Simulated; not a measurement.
# WSO (model structure) sheet: optical absorption, part 2 of 2

A sheet has no bulk dielectric constant, so the results for WSO (model structure) are given per area. The cell was made here by substitution or stacking, whether or not such a phase is known.

DFT, PBE, plane-wave PAW, default files, scalar-relativistic, independent-particle optical response without local fields.

So far: Starting point; Relaxation.

### Step 3. Ground state and bands

First the ground state: is it a metal or has it a gap?

This step: DFT, PBE, plane-wave PAW, default files, scalar-relativistic, ground state.

The input, input.yaml:

```yaml
crystal:
  lattice:
    - [3.0051928277, -3.0e-09, 0.0]
    - [-1.5025964112, 2.6025733335, 0.0]
    - [0.0, 0.0, 29.4492763759]
  atoms:
    - { symbol: W, position: [0.6666666667, 0.3333333333, 0.3299165863] }
    - { symbol: S, position: [0.0, 0.0, 0.2744034976] }
    - { symbol: O, position: [0.0, 0.0, 0.3695030099] }
  periodic: [true, true, false]
kpoints:
  mp_grid: { grid: [10, 10, 1] }
  band_path:
    path:
      - [0.0, 0.0, 0.0]
      - [0.5, 0.0, 0.0]
      - [0.33333333, 0.33333333, 0.0]
      - [0.0, 0.0, 0.0]
    npoints: 20
scf:
  occupations: { method: fermi_dirac, width: 0.05 }
  n_extra_bands: 7
hamiltonian:
  xc: pbe
  pseudopotentials: { kind: paw }
output:
  forces: true
  stress: true
  populations: true
  write_bands: true
  write_density: true
  write_potential: true
  elf: true
  volumetric_format: npy
```

The run is started by

```
> dft run input.yaml --threads 4 --pin off --max-ram 8192MiB --backend cpu --events-out ev --progress --plain --runs-dir out
```

Numbers of over 12 decimals in the logs are rounded to 6 here.

Log:

```text
[...]
Crystal: 3 atoms, lattice volume = 230.330 Å³
Basis set: ecut = 420 eV, 4359 PW (Γ), exchange–correlation on 48×48×400 points (8 copies of the dense FFT grid, shifted against one another)
Bands: 20, of which v1, the nominal top of the filled ones, is band 13 counted from 1 (12 counted from 0)
Symmetry: 6 space group operations
[...]
k-points: 14 of 100 (time reversal used)
[...]
SCF iter   1: F=—  HF=-11855.678933 eV  |F-HF|=—  |Δ(HF+E_count)|=         —  Δρ=4.26e-3  dr2=6.31e-2  ethr=1.77e-3  ⟨swp⟩=16.8  Hψ=2958  notcnv=0
[...]
SCF iter   9: F=-11855.677228 eV  HF=-11855.677228 eV  |F-HF|=2.66e-9  |Δ(HF+E_count)|=   1.20e-7  Δρ=4.16e-6  dr2=2.32e-8  ethr=3.85e-10  ⟨swp⟩=27.9  Hψ=3796  notcnv=0
SCF 1 converged in 9 iterations: F = -11855.677228 eV  dr2 = 2.32e-8
[...]
NSCF: frozen V_eff on 61 k-points
WARN: The output density's exchange-correlation potential varies sharply where the density is thin. Do not read a vacuum level from v_tot or v_xc, or from such a field of the output density. On a cell that repeats whose density bears no net charge and no dipole along the vacuum's axis use v_es (v_loc + v_h of the components); under efield.dipole_correction with no amplitude use v_es + v_field, which holds any externa [...]
SCF converged after 9 iterations
Free energy (F): -11855.677228 eV
[...]
Internal energy: -11855.677228 eV  (E = F + TS)
E sigma→0 (E₀):  -11855.677228 eV
Fermi energy:    -4.819279 eV
[...]
--- Forces (eV/Å), atoms counted from 1 ---
  atom   1  W      0.00000000    -0.00000000     0.00017037
  atom   2  S      0.00000000     0.00000000     0.00020192
  atom   3  O      0.00000000     0.00000000    -0.00036135
  max |Σ_I F_I| component: 1.09e-5 eV/Å
--- 2D stress c σ (N/m, compression-positive) ---
        0.014705       0.000000       0.000000
        0.000000       0.014705       0.000000
        0.000000       0.000000       0.000000
  P = ½ c Tr σ = 0.0147 N/m
--- Band table (eV; the first three rows and the last of 14) ---
  k-point 0: bands = [... 9 lower, -9.1043, -7.8405, -7.8405, -5.6148, -3.2788, -3.2788, -2.7502, -2.7502, ... 3 higher]
  k-point 1: bands = [... 9 lower, -9.1211, -8.1646, -7.9905, -5.8081, -3.4234, -3.2772, -2.9965, -2.5384, ... 3 higher]
  k-point 2: bands = [... 9 lower, -9.7278, -8.4538, -8.2072, -6.4448, -3.6412, -3.3204, -2.9118, -1.9704, ... 3 higher]
  k-point 13: bands = [... 9 lower, -10.4815, -9.9059, -8.7537, -6.6305, -3.9337, -2.5108, -1.6504, -1.0036, ... 3 higher]
  the weakly bound empty levels are not read free of the cell's end (no_gap_told)
--- Löwdin populations: 3 sites ---
  site symbol       q [e]
     0      W     13.1178
     1      S      6.0700
     2      O      6.5963
  spilling = 0.008307 (of n_electrons = 26.000000)
```

Run time: 4.6 s. Hardware: 4 threads of Intel Xeon Platinum 8488C (Sapphire Rapids), shared host; peak memory 0.57 GiB; 17 s of CPU time.

Reading the cycles: dr2 is the Hartree energy of the density residual (eV), the measure of convergence; HF is the Harris–Foulkes estimate of the energy, which meets the free energy F at convergence.

Numbers from this step:

| Item | Value |
| --- | --- |
| free energy | -11855.6772 eV |
| Fermi energy | -4.819 eV |
| gap by band count | 1.681 eV |
| electrons | 26 |
| symmetry operations | 6 |
| gap on the path | 1.552 eV |
| least direct gap on the path | 2.327 eV |

There is a gap, 1.55 eV on the path, so no carriers' term is needed.

The electronic bands at the labelled points (eV, zero at the Fermi level; v1 is the highest filled band, c1 the lowest empty one):

```tsv
point	v4	v3	v2	v1	c1	c2	c3	c4
Γ	-4.29	-3.02	-3.02	-0.80	1.54	1.54	2.07	2.07
halfway	-5.39	-3.69	-3.41	-1.99	1.15	1.52	2.14	3.15
M	-5.91	-3.81	-3.13	-2.13	1.72	2.19	2.75	3.81
halfway	-5.44	-4.45	-3.85	-1.86	1.30	2.27	3.22	3.32
K	-5.83	-5.00	-4.00	-1.74	0.76	2.33	3.19	3.94
halfway	-5.23	-4.17	-3.43	-2.05	1.00	1.84	2.13	3.35
Γ	-4.29	-3.02	-3.02	-0.80	1.54	1.54	2.07	2.07
```

Valence density in the ca plane at fractional y = 1.000, with atoms of S and O within 0.2 Å of it. It is the smooth field of the valence electrons, not physical close to the nuclei.

Ten steps, logarithmic in the rise over the least value, from '0' (0.0 e/Å³) to '9' (6.8 e/Å³), each cell a mean:
```
00000000000000002455565434699741000000000000
00000000000000001345655444566521000000000000
00000000000000000134444455443210000000000000
00000000000000000112333465432100000000000000
00000000000000000123333455432100000000000000
00000000000000001234554444454320000000000000
00000000000000001356565434688631000000000000
00000000000000002465355434799841000000000000
```
Atoms in or near the plane, at fractional coordinates: S at (0.27, 0.00), O at (0.37, 0.00).

ELF in the ca plane at fractional y = 1.000, with atoms of S and O within 0.2 Å of it. It is the smooth field of the valence electrons, not physical close to the nuclei.

Ten even steps from '0' (0.00) to '9' (0.94), each cell a mean:
```
00000000000001369996257413767985200000000000
00000000000000147898887412588863100000000000
00000000000000002466764222134320000000000000
00000000000000000011221144100000000000000000
00000000000000000123442133111100000000000000
00000000000000025788886321367642000000000000
00000000000000258998577412688874200000000000
00000000000001479995037413755886200000000000
```
Atoms in or near the plane, at fractional coordinates: S at (0.27, 0.00), O at (0.37, 0.00).

### Step 4. Spectrum

The spectrum is a sum over vertical transitions between filled and empty bands at the fixed density, so many empty bands are needed.

This step: DFT, PBE, plane-wave PAW, default files, scalar-relativistic, independent-particle optical response without local fields.

input.yaml, the sections that differ from step 3:

```yaml
kpoints:
  mp_grid: { grid: [10, 10, 1] }
scf:
  occupations: { method: fixed }
output:
  optics:
    e_range: [0, 10]
    de: 0.05
    sigma: 0.1
    nscf_kmesh: { grid: [18, 18, 1] }
    bands: { spectra_wanted_up_to: 10 }
# crystal, hamiltonian: as in step 3
```

Log:

```text
[...]
Crystal: 3 atoms, lattice volume = 230.330 Å³
Basis set: ecut = 420 eV, 4359 PW (Γ)
Bands: 17, of which v1, the nominal top of the filled ones, is band 13 counted from 1 (12 counted from 0)
Symmetry: 6 space group operations
[...]
k-points: 14 of 100 (time reversal used)
[...]
SCF iter   1: F=—  HF=-11855.678798 eV  |F-HF|=—  |Δ(HF+E_count)|=         —  Δρ=4.27e-3  dr2=6.30e-2  ethr=1.77e-3  ⟨swp⟩=7.6  Hψ=1664  notcnv=0  defer=28
[...]
SCF iter  14: F=-11855.677212 eV  HF=-11855.677212 eV  |F-HF|=5.46e-12  |Δ(HF+E_count)|=  1.46e-11  Δρ=2.15e-8  dr2=5.91e-12  ethr=1.00e-12  ⟨swp⟩=1.9  Hψ=599  notcnv=0
SCF 1 converged in 14 iterations: F = -11855.677212 eV  dr2 = 5.91e-12
[...]
output.optics: what the bands over the 34 summed would add to eps1, eps2 and the energy-loss function is held between a lower and an upper bound (10 Lanczos steps). eps1, eps2 and their loss function (loss_summed_bands) are given on every row as the summed bands alone make them. Along an axis, on a row where the two bounds hold the loss function to about 1 % of the greater of itself and 0.5 % of |1/eps|, its cell (loss_completed) is given, with the completed eps1 and eps2 that it is formed of (a cell that is left empty reads nan in the table and null in the record). The two bounds hold it so along every axis on all 201 rows up to 10.000 eV. [rest of the remark cut]
SCF converged after 14 iterations
Free energy (F): -11855.677212 eV
[...]
Internal energy: -11855.677212 eV  (E = F + TS)
E sigma→0 (E₀):  -11855.677212 eV
Fermi energy:    -5.614620 eV
[...]
--- Band table (eV; the first three rows and the last of 14) ---
  k-point 0: bands = [... 9 lower, -9.1041, -7.8403, -7.8403, -5.6146, -3.2786, -3.2786, -2.7501, -2.7501]
  k-point 1: bands = [... 9 lower, -9.1209, -8.1644, -7.9904, -5.8079, -3.4232, -3.2771, -2.9963, -2.5382]
  k-point 2: bands = [... 9 lower, -9.7277, -8.4536, -8.2071, -6.4446, -3.6410, -3.3203, -2.9116, -1.9702]
  k-point 13: bands = [... 9 lower, -10.4813, -9.9058, -8.7535, -6.6303, -3.9336, -2.5106, -1.6502, -1.0035]
```

It took 19 s on 4 threads; peak memory 1 GiB; 73 s of CPU time.

Read-outs, printed or worked out from the files:

| Quantity | Value |
| --- | --- |
| static polarisability along x | 5.454 Å |
| onset (0.5 % absorbance, or the direct gap if higher) | 2.328 eV |
| strongest absorbance peak | 4.955 eV |
| peak absorbance | 27.90 % |
| least direct gap on the mesh | 2.328 eV |
| bands summed | 34 |
| spectra valid up to | 14.66 eV |
| program's estimate of the k-sum error in Im epsilon | 0.08 % |
| electrons in the f-sum | 17.22 |

The absorbance of the free sheet, E ∥ x or y has structure finer than the step of the table below, so its rows give means over 0.25 eV, whole bins alone (the curve runs from 0 to 10 eV). Peaks (eV: height): 3.300: 16.1, 4.200: 18.1, 4.950: 27.9, 8.550: 17.6.

The absorbance of the free sheet, E ∥ x or y by photon energy; means over each step:

```tsv
photon energy (eV)	absorbance of the free sheet, E ∥ x or y (%)
1.75	0
2.00	0.00577
2.25	2.47
2.50	10.1
2.75	12.0
3.00	13.0
3.25	15.1
3.50	11.9
3.75	8.42
4.00	8.63
4.25	15.0
4.50	11.5
4.75	17.7
5.00	25.3
5.25	16.6
5.50	13.9
5.75	14.5
6.00	16.2
6.25	13.5
6.50	11.7
6.75	10.1
7.00	10.1
7.25	12.3
7.50	13.9
7.75	13.5
8.00	11.6
8.25	14.3
8.50	16.6
8.75	13.7
9.00	13.3
9.25	10.5
9.50	9.10
9.75	9.67
```

The Im polarisability per area, E ∥ x or y has structure finer than the step of the table below, so its rows give means over 0.25 eV, whole bins alone (the curve runs from 0 to 10 eV). Peaks (eV: height): 3.300: 9.22, 4.200: 8.41, 4.950: 12.8.

Im polarisability per area, E ∥ x or y against photon energy; means over each step:

```tsv
photon energy (eV)	Im polarisability per area, E ∥ x or y (Å)
1.75	0
2.00	0.00426
2.25	1.77
2.50	7.11
2.75	7.87
3.00	7.91
3.25	8.65
3.50	6.16
3.75	3.87
4.00	3.76
4.25	6.65
4.50	4.60
4.75	7.35
5.00	11.1
5.25	6.07
5.50	4.65
5.75	4.66
6.00	5.10
6.25	3.97
6.50	3.21
6.75	2.64
7.00	2.53
7.25	3.04
7.50	3.40
7.75	3.19
8.00	2.59
8.25	3.21
8.50	3.71
8.75	2.88
9.00	2.69
9.25	2.00
9.50	1.66
9.75	1.73
```

Table of Re polarisability per area, E ∥ x or y by photon energy:

photon energy (eV), Re polarisability per area, E ∥ x or y (Å) and a bar from the least value:
```
     0.00        5.5 ################
     0.25        5.5 ################
     0.50        5.5 ################
     0.75        5.7 #################
     1.00        5.9 #################
     1.25        6.2 ##################
     1.50        6.6 ###################
     1.75        7.2 ####################
     2.00        8.4 ######################
     2.25       12.0 ##############################
     2.50       10.5 ###########################
     2.75        7.2 ####################
     3.00        5.3 ################
     3.25        4.0 #############
     3.50        0.5 ######
     3.75        1.8 #########
     4.00        5.0 ###############
     4.25        1.5 ########
     4.50        4.4 ##############
     4.75        6.0 #################
     5.00       -1.0 ###
     5.25       -2.3 
     5.50       -1.3 ##
     5.75       -0.5 ####
     6.00       -1.2 ##
     6.25       -2.0 
     6.50       -1.2 ##
     6.75       -1.1 ##
     7.00       -0.6 ####
     7.25        0.2 #####
     7.50       -0.4 ####
     7.75       -0.9 ###
     8.00       -0.6 ###
     8.25       -0.2 ####
     8.50       -0.8 ###
     8.75       -1.8 #
     9.00       -2.0 #
     9.25       -1.8 #
     9.50       -1.4 ##
     9.75       -1.3 ##
    10.00       -1.0 ###
```

### Step 5. Static response with local fields

Perturbation theory gives the static response with local fields and the functional's kernel, and it needs no empty bands.

This step: DFT, PBE, plane-wave PAW, default files, scalar-relativistic, static field response by perturbation theory with local fields.

Changes to input.yaml since step 4:

```diff
@@ -17,8 +17,2 @@
   pseudopotentials: { kind: paw }
-output:
-  optics:
-    e_range: [0, 10]
-    de: 0.05
-    sigma: 0.1
-    nscf_kmesh: { grid: [18, 18, 1] }
-    bands: { spectra_wanted_up_to: 10 }
+dielectric: {}
```

Log:

```text
[...]
Crystal: 3 atoms, lattice volume = 230.330 Å³
Basis set: ecut = 420 eV, 4359 PW (Γ), exchange–correlation on 48×48×400 points (8 copies of the dense FFT grid, shifted against one another)
Bands: 17, of which v1, the nominal top of the filled ones, is band 13 counted from 1 (12 counted from 0)
Symmetry: 6 space group operations
k-points: 31 of 100 (irreducible under 2 space group operations, time reversal used)
[...]
SCF iter   1: F=—  HF=-11855.678895 eV  |F-HF|=—  |Δ(HF+E_count)|=         —  Δρ=4.27e-3  dr2=6.32e-2  ethr=1.77e-3  ⟨swp⟩=7.7  Hψ=3705  notcnv=0  defer=62
[...]
SCF iter  11: F=-11855.677228 eV  HF=-11855.677228 eV  |F-HF|=9.28e-11  |Δ(HF+E_count)|=  4.69e-10  Δρ=9.16e-8  dr2=2.35e-11  ethr=1.00e-12  ⟨swp⟩=10.5  Hψ=3903  notcnv=0
SCF 1 converged in 11 iterations: F = -11855.677228 eV  dr2 = 2.35e-11
[...]
DFPT response loops at Γ: preconditioner auto → none (the input reference at scf.mixing.eps_inf says where Resta's filter doesn't serve); β = 0.50; Broyden in place of MSR1
── the response to a field inside a basis, on 10×10×1 k-points: an SCF that follows is theirs, and a resumed run solves both again ──
Bands: 14, of which v1, the nominal top of the filled ones, is band 13 counted from 1 (12 counted from 0)
k-points: 30 of 100 (irreducible under 2 space group operations, time reversal used)
[...]
Eigensolver: Dense (30 Hₖ)
SCF iter   1: F=—  HF=-11855.672497 eV  |F-HF|=—  |Δ(HF+E_count)|=         —  Δρ=1.60e-4  dr2=1.13e-5  ethr=1.00e-1
[...]
SCF iter   6: F=-11855.672501 eV  HF=-11855.672501 eV  |F-HF|=1.72e-9  |Δ(HF+E_count)|=   1.97e-8  Δρ=2.75e-6  dr2=5.35e-9  ethr=4.04e-10
SCF 1 converged in 6 iterations: F = -11855.672501 eV  dr2 = 5.35e-9
[...]
SCF converged after 11 iterations
Free energy (F): -11855.677228 eV
[...]
Internal energy: -11855.677228 eV  (E = F + TS)
E sigma→0 (E₀):  -11855.677228 eV
Fermi energy:    -5.614727 eV
[...]
--- Band table (eV; the first three rows and the last of 31) ---
  k-point 0: bands = [... 9 lower, -9.1042, -7.8404, -7.8404, -5.6147, -3.2787, -3.2787, -2.7502, -2.7502]
  k-point 1: bands = [... 9 lower, -9.1210, -8.1645, -7.9904, -5.8080, -3.4233, -3.2771, -2.9964, -2.5383]
  k-point 2: bands = [... 9 lower, -9.7277, -8.4537, -8.2072, -6.4447, -3.6411, -3.3203, -2.9117, -1.9703]
  k-point 30: bands = [... 9 lower, -10.2335, -9.5765, -8.5678, -6.8578, -3.5788, -2.6460, -1.9103, -1.2373]
--- Dielectric response (ions clamped): 3 representative field directions + reference, inside a basis on a mesh of 100 k-points (Σ response iterations 18) ---
  ε∞ (high-frequency dielectric tensor):
        3.221920     0.000000     0.000000
        0.000000     3.221920     0.000000
        0.000000     0.000000     1.145644
  α∞ (the layer's polarisability for a field applied outside it; Å, Gaussian; ε∞ is over the cell's 29.449 Å):
        5.207068     0.000000     0.000000
        0.000000     5.207068     0.000000
        0.000000     0.000000     0.341316
  Born effective charges Z* (e; rows j = field, columns β = displacement):
    site 0:
         1.58932   -0.00000    0.00000
        -0.00000    1.58932    0.00000
         0.00000    0.00000    0.20938
    site 1:
         0.60797   -0.00000    0.00000
         0.00000    0.60797    0.00000
         0.00000    0.00000    0.01488
    site 2:
        -2.19728    0.00000   -0.00000
        -0.00000   -2.19728   -0.00000
        -0.00000   -0.00000   -0.22426
  Z* charge neutrality: 6.270e-4 e pre-enforcement
  solved inside a basis spanned on kpoints, on 10×10×1 k-points, its susceptibility summed on 14×14×1: ε∞ is read to err by 8.7e-3, Z* by 1.5e-2 e (field_mesh: kpoints solves on kpoints); Z* is corrected for what the basis lacks
```

Elapsed: 24 s, on 4 threads; peak memory 1 GiB; 84 s of CPU time.

This step gave:

* static polarisability along x: 5.207 Å

Polarisability per area with local fields (Å):

```
5.21 0.00 0.00
0.00 5.21 0.00
0.00 0.00 0.34
```

Diagonal elements. Born, by row:

```tsv
atom	Z*xx (e)	Z*yy (e)	Z*zz (e)
W1	1.589	1.589	0.209
S2	0.608	0.608	0.015
O3	-2.197	-2.197	-0.224
```

The principal values of the polarisability per area with local fields are 0.34, 5.21 and 5.21 Å.

### Step 6. Results

| Property | Result |
| --- | --- |
| gap on the path | 1.55 eV |
| least direct gap on the path | 2.33 eV |
| static polarisability along x | 5.45 Å |
| onset (0.5 % absorbance, or the direct gap if higher) | 2.33 eV |
| strongest absorbance peak | 4.95 eV |
| peak absorbance | 27.9 % |
| static polarisability along x (static response with local fields) | 5.21 Å |

In words: At this level (PBE, independent particles) the WSO sheet has a static in-plane polarisability of 5.45 Å (5.21 Å with local fields) and absorbs 1.6 % of green light at normal incidence. The gap is indirect (1.55 eV), so absorption without phonons can begin only at the direct gap of 2.33 eV. Lines 0.1 eV wide carry a tail of absorption under the direct gap, past the threshold already at 2.20 eV. In the base run the highest peak of the absorbance is 27.9 % of normally incident light, at 4.95 eV (E ∥ x, up to 10 eV). With local fields and the functional's kernel the static response is 5.21 against 5.45 for independent particles (-5 %). In the base spectrum excitons and phonon-assisted transitions are missing, and so are local fields; PBE gaps are as a rule too small, which pulls the onset down and the polarisability up. In the base run ε includes the program's bounded estimate of what the bands above those summed add. Spin-orbit coupling is left out although heavy atoms are present. In the base run the cell is 29.4 Å high, and the in-plane polarisability is (ε − 1) times that height over 4π; a run in another cell uses its own height.

[Logs are printed without paths, hosts, clocks, repeated set-up lines and the standing remarks that a program may print on its own settings, such as how far it seeks lower states.]

[Hosts, paths, dates, database ids (printed as entryN), source tags and the programs' standing remarks are cut or masked in the printed files.]
